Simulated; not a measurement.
# LaN: complex band structure, part 2 of 2

How good a tunnel barrier is LaN, and along which direction does it leak most?

PBE DFT, plane waves, PAW files (the session's first sound run).

So far, gap on path (eV): step 2 (the bulk crystal and its band edges, PBE) 1.09; step 6 (LDA) 0.978.

## Step 7: Complex bands at another level

This step: LDA DFT, plane waves, PAW files; complex bands by layer matching along the plane's normal.

The complex bands at that level, over its own gap, at (0, 0) and (-0.3333, 0.3333).

input.yaml reads:

```yaml
crystal:
  lattice:
    - [4.136222531, 0.0, 0.0]
    - [2.0681112655, 3.5820737876, 0.0]
    - [0.0, 0.0, 5.9225931]
  atoms:
    - { symbol: La, position: [0.3333333333, 0.3333333333, 0.99754766] }
    - { symbol: La, position: [0.6666666667, 0.6666666667, 0.49754766] }
    - { symbol: "N", position: [0.3333333333, 0.3333333333, 0.41245234] }
    - { symbol: "N", position: [0.6666666667, 0.6666666667, 0.91245234] }
kpoints:
  mp_grid: { grid: [6, 6, 4] }
scf:
  occupations: { method: fixed }
hamiltonian:
  xc: lda
output:
  eigenvalues: true
  transmission:
    leads: [[0, 0]]
    kpoints: [[0.0, 0.0], [-0.3333, 0.3333]]
    e_range: [-1.0, 1.98]
    de: 0.07
```

On the command line:

```bash
dft run input.yaml --threads 2 --pin off --max-ram 4096MiB --backend cpu --events-out ev --progress --plain --runs-dir out
```

It took 6.8 s on 2 threads of Arm Neoverse V2, shared host; peak memory 0.43 GiB.

Numbers from this step:

```yaml
level_to_which_the_leads_are_filled: 0.4891 eV from the Fermi level
decay_constant_at_the_filling_level_zone_centre: 0.1853 Å⁻¹
decay_constant_at_the_filling_level_slowest_listed_point: 0.1853 Å⁻¹
```

K parallel (0, 0); values up to 1.5 1/Å, a degenerate pair printed once or twice; energies at which all values exceed this have no row. The Im kz of the slowest decaying states by energy, zero at the highest filled level on the SCF mesh:

```csv
energy (eV),decay 1 (Å⁻¹),decay 2 (Å⁻¹),decay 3 (Å⁻¹),decay 4 (Å⁻¹)
-1.00,0.190,0.452,0.657,1.01
-0.86,0.204,0.478,0.653,0.991
-0.72,0.213,0.500,0.648,0.970
-0.58,0.220,0.518,0.642,0.948
-0.44,0.0684,0.224,0.533,0.635
-0.30,0.126,0.225,0.545,0.628
-0.09,0.176,0.223,0.559,0.615
-0.02,0.189,0.221,0.563,0.611
0.05,0.200,0.218,0.567,0.606
0.19,0.210,0.220,0.573,0.596
0.33,0.200,0.236,0.577,0.586
0.47,0.185,0.250,0.574,0.581
0.61,0.165,0.262,0.562,0.583
0.75,0.136,0.273,0.549,0.584
0.89,0.0887,0.282,0.535,0.584
1.03,0.290,0.520,0.582,0.643
1.24,0.300,0.496,0.579,0.595
1.38,0.305,0.478,0.562,0.575
1.52,0.310,0.458,0.530,0.570
1.66,0.314,0.437,0.497,0.564
1.80,0.317,0.413,0.466,0.556
1.94,0.319,0.387,0.434,0.547
```

K parallel (0, 0). Table of Re kz of states that move upwards, channel 1 by energy, zero at the highest filled level on the SCF mesh:

```
energy (eV)  Re kz of states that move upwards, channel 1 (Å⁻¹)
      -1.00                                              -0.230
      -0.93                                              -0.211
      -0.86                                              -0.191
      -0.79                                              -0.169
      -0.65                                              -0.120
      -0.58                                             -0.0877
      -0.51                                             -0.0369
      -0.44                                                   -
      -0.37                                                   -
      -0.30                                                   -
      -0.23                                                   -
      -0.16                                                   -
      -0.02                                                   -
       0.05                                                   -
       0.12                                                   -
       0.19                                                   -
       0.26                                                   -
       0.33                                                   -
       0.40                                                   -
       0.54                                                   -
       0.61                                                   -
       0.68                                                   -
       0.75                                                   -
       0.82                                                   -
       0.89                                                   -
       0.96                                                   -
       1.10                                               0.112
       1.17                                               0.144
       1.24                                               0.173
       1.31                                               0.200
       1.38                                               0.225
       1.45                                               0.251
       1.52                                               0.276
       1.59                                               0.301
       1.73                                               0.352
       1.80                                               0.378
       1.87                                               0.404
       1.94                                               0.431
```

K parallel (-0.3333, 0.3333); values up to 1.5 1/Å, a degenerate pair printed once or twice; energies at which all values exceed this have no row. The Im kz of the slowest decaying states by energy, zero at the highest filled level on the SCF mesh:

```
energy (eV)  decay 1 (Å⁻¹)  decay 2 (Å⁻¹)  decay 3 (Å⁻¹)  decay 4 (Å⁻¹)
      -1.00          0.107          0.107          0.490          0.490
      -0.86          0.153          0.153          0.537          0.537
      -0.72          0.182          0.182          0.570          0.570
      -0.58          0.202          0.202          0.596          0.596
      -0.44          0.218          0.218          0.615          0.615
      -0.30          0.231          0.630          0.630          0.818
      -0.09          0.245          0.648          0.648          0.771
      -0.02          0.249          0.652          0.754          0.930
       0.05          0.121          0.252          0.657          0.736
       0.19          0.234          0.258          0.663          0.663
       0.33          0.262          0.308          0.656          0.669
       0.47          0.266          0.371          0.606          0.673
       0.61          0.268          0.268          0.444          0.534
       0.75          0.268          0.268          0.484          0.677
       0.89          0.268          0.474          0.677          0.677
       1.03          0.267          0.267          0.459          0.677
       1.24          0.264          0.264          0.420          0.675
       1.38          0.260          0.260          0.298          0.454
       1.52          0.256          0.256          0.501          0.600
       1.66          0.250          0.250          0.529          0.555
       1.80          0.243          0.243          0.504          0.550
       1.94          0.234          0.234          0.439          0.567
```

K parallel (-0.3333, 0.3333). Table of Re kz of states that move upwards, channel 1 by energy, zero at the highest filled level on the SCF mesh:

| energy (eV) | Re kz of states that move upwards, channel 1 (Å⁻¹) |
| --- | --- |
| -1.00 | 0.458 |
| -0.93 | 0.487 |
| -0.79 | -0.518 |
| -0.72 | -0.490 |
| -0.58 | -0.432 |
| -0.51 | -0.402 |
| -0.37 | -0.337 |
| -0.30 | -0.302 |
| -0.16 | -0.218 |
| -0.09 | -0.162 |
| -0.02 | -0.0751 |
| 0.12 | - |
| 0.19 | - |
| 0.33 | - |
| 0.40 | - |
| 0.54 | - |
| 0.61 | - |
| 0.75 | - |
| 0.82 | - |
| 0.96 | - |
| 1.03 | - |
| 1.10 | - |
| 1.24 | - |
| 1.31 | - |
| 1.45 | - |
| 1.52 | 0.0744 |
| 1.66 | 0.304 |
| 1.73 | 0.371 |
| 1.87 | 0.488 |
| 1.94 | -0.515 |

At the listed wavevectors the last open channel is at -0.02 eV and the next at +1.03 eV on the grid. At +0.47 eV, the grid energy nearest the filling level (the middle of the gap on the SCF mesh), the slowest state at the listed wavevectors decays with κ = 0.185 Å⁻¹, its amplitude falling by e over 5.4 Å; the first such run, plane (001), gave 0.197 Å⁻¹ over as many of its listed wavevectors.

## Step 8: The same cell, other settings

This step: PBE DFT, plane waves, PAW files; complex bands by layer matching along the plane's normal; changed: basis.ecutwfc = "250 eV", hamiltonian.xc = "rpbe", scf.mixing.preconditioner = "local_kerker".

This run repeats an earlier one, its twin (the complex run, plane (001)), with three settings changed (hamiltonian.xc, scf.mixing.preconditioner, basis.ecutwfc; files written aside). It is meant to test how much rests on the functional, whether the numerical route changes the result or only the time and whether the cutoff is converged. Where the input is shown as a difference, that is against the step before, not the twin.

input.yaml, the sections that differ from step 7:

```yaml
scf:
  occupations: { method: fixed }
  mixing: { preconditioner: local_kerker }
hamiltonian:
  xc: rpbe
output:
  eigenvalues: true
  transmission:
    leads: [[0, 0]]
    kpoints: [[0.0, 0.0], [-0.3333, 0.3333], [0.5, 0.0]]
    e_range: [-1.0, 2.09]
    de: 0.08
basis:
  ecutwfc: "250 eV"
# crystal, kpoints: as in step 7
```

It took 5.5 s on 2 threads; peak memory 0.3 GiB; 7.3 s of CPU time.

Residual by cycle:

cycle, log10 residual and a bar from the least value:
```
        1       -0.7 ##############################
        2       -1.5 ###########################
        3       -2.3 ########################
        4       -3.9 ##################
        5       -5.8 ###########
        6       -7.3 #####
        7       -8.7
```

The run finished with changed settings (basis.ecutwfc = "250 eV", hamiltonian.xc = "rpbe" and scf.mixing.preconditioner = "local_kerker"); it serves as a test.

The least decay constant is 0.205 Å⁻¹ against 0.198 Å⁻¹ in the twin: a change of +4 %, at 0.42 times the CPU time.

Side by side:

| quantity | this run | sound run | difference |
| --- | --- | --- | --- |
| Fermi energy (eV) | 9.7444 | 9.5747 | 0.170 |
| gap on the k-mesh (eV) | 1.2229 | 1.0937 | 0.129 |
| level to which the leads are filled (eV from the Fermi level) | 0.61145 | 0.54685 | 0.0646 |
| decay constant at the filling level, zone centre (Å⁻¹) | 0.20465 | 0.19748 | 0.00717 |
| decay constant at the filling level, slowest listed point (Å⁻¹) | 0.2047 | 0.1975 | 0.00720 |

One result that differs is the gap on the k-mesh, 1.22 eV against 1.09 eV.

## Step 9: What came out

```yaml
band_gap: 1.09 eV
least_decay_constant_at_mid_gap_normal_to_001: 0.198 Å⁻¹
least_decay_constant_at_mid_gap_normal_to_100: 0.233 Å⁻¹
least_decay_constant_on_a_mesh_normal_to_001: 0.194 Å⁻¹
least_decay_constant_lda: 0.185 Å⁻¹
```

What this shows: With PBE, the slowest decay at the wavevectors tried is κ = 0.198 Å⁻¹, normal to (001). Through such a film the transmission near mid-gap falls as exp(−2κd), a factor of ten every 5.8 Å. The decay depends on direction: 1.2 times faster normal to (100). A free electron under a barrier of half the gap would need a mass of 0.27 mₑ to decay at this rate. With LDA the gap goes from 1.09 to 0.978 eV and the decay constant, over the first 2 listed wavevectors, from 0.197 to 0.185 Å⁻¹. A semilocal functional narrows gaps, so real decay constants are likely larger.

[Logs are printed without paths, hosts, clocks, repeated set-up lines and the standing remarks that a program may print on its own settings, such as how far it seeks lower states.]

[Hosts, paths, dates, database ids (printed as entryN), source tags and the programs' standing remarks are cut or masked in the printed files.]
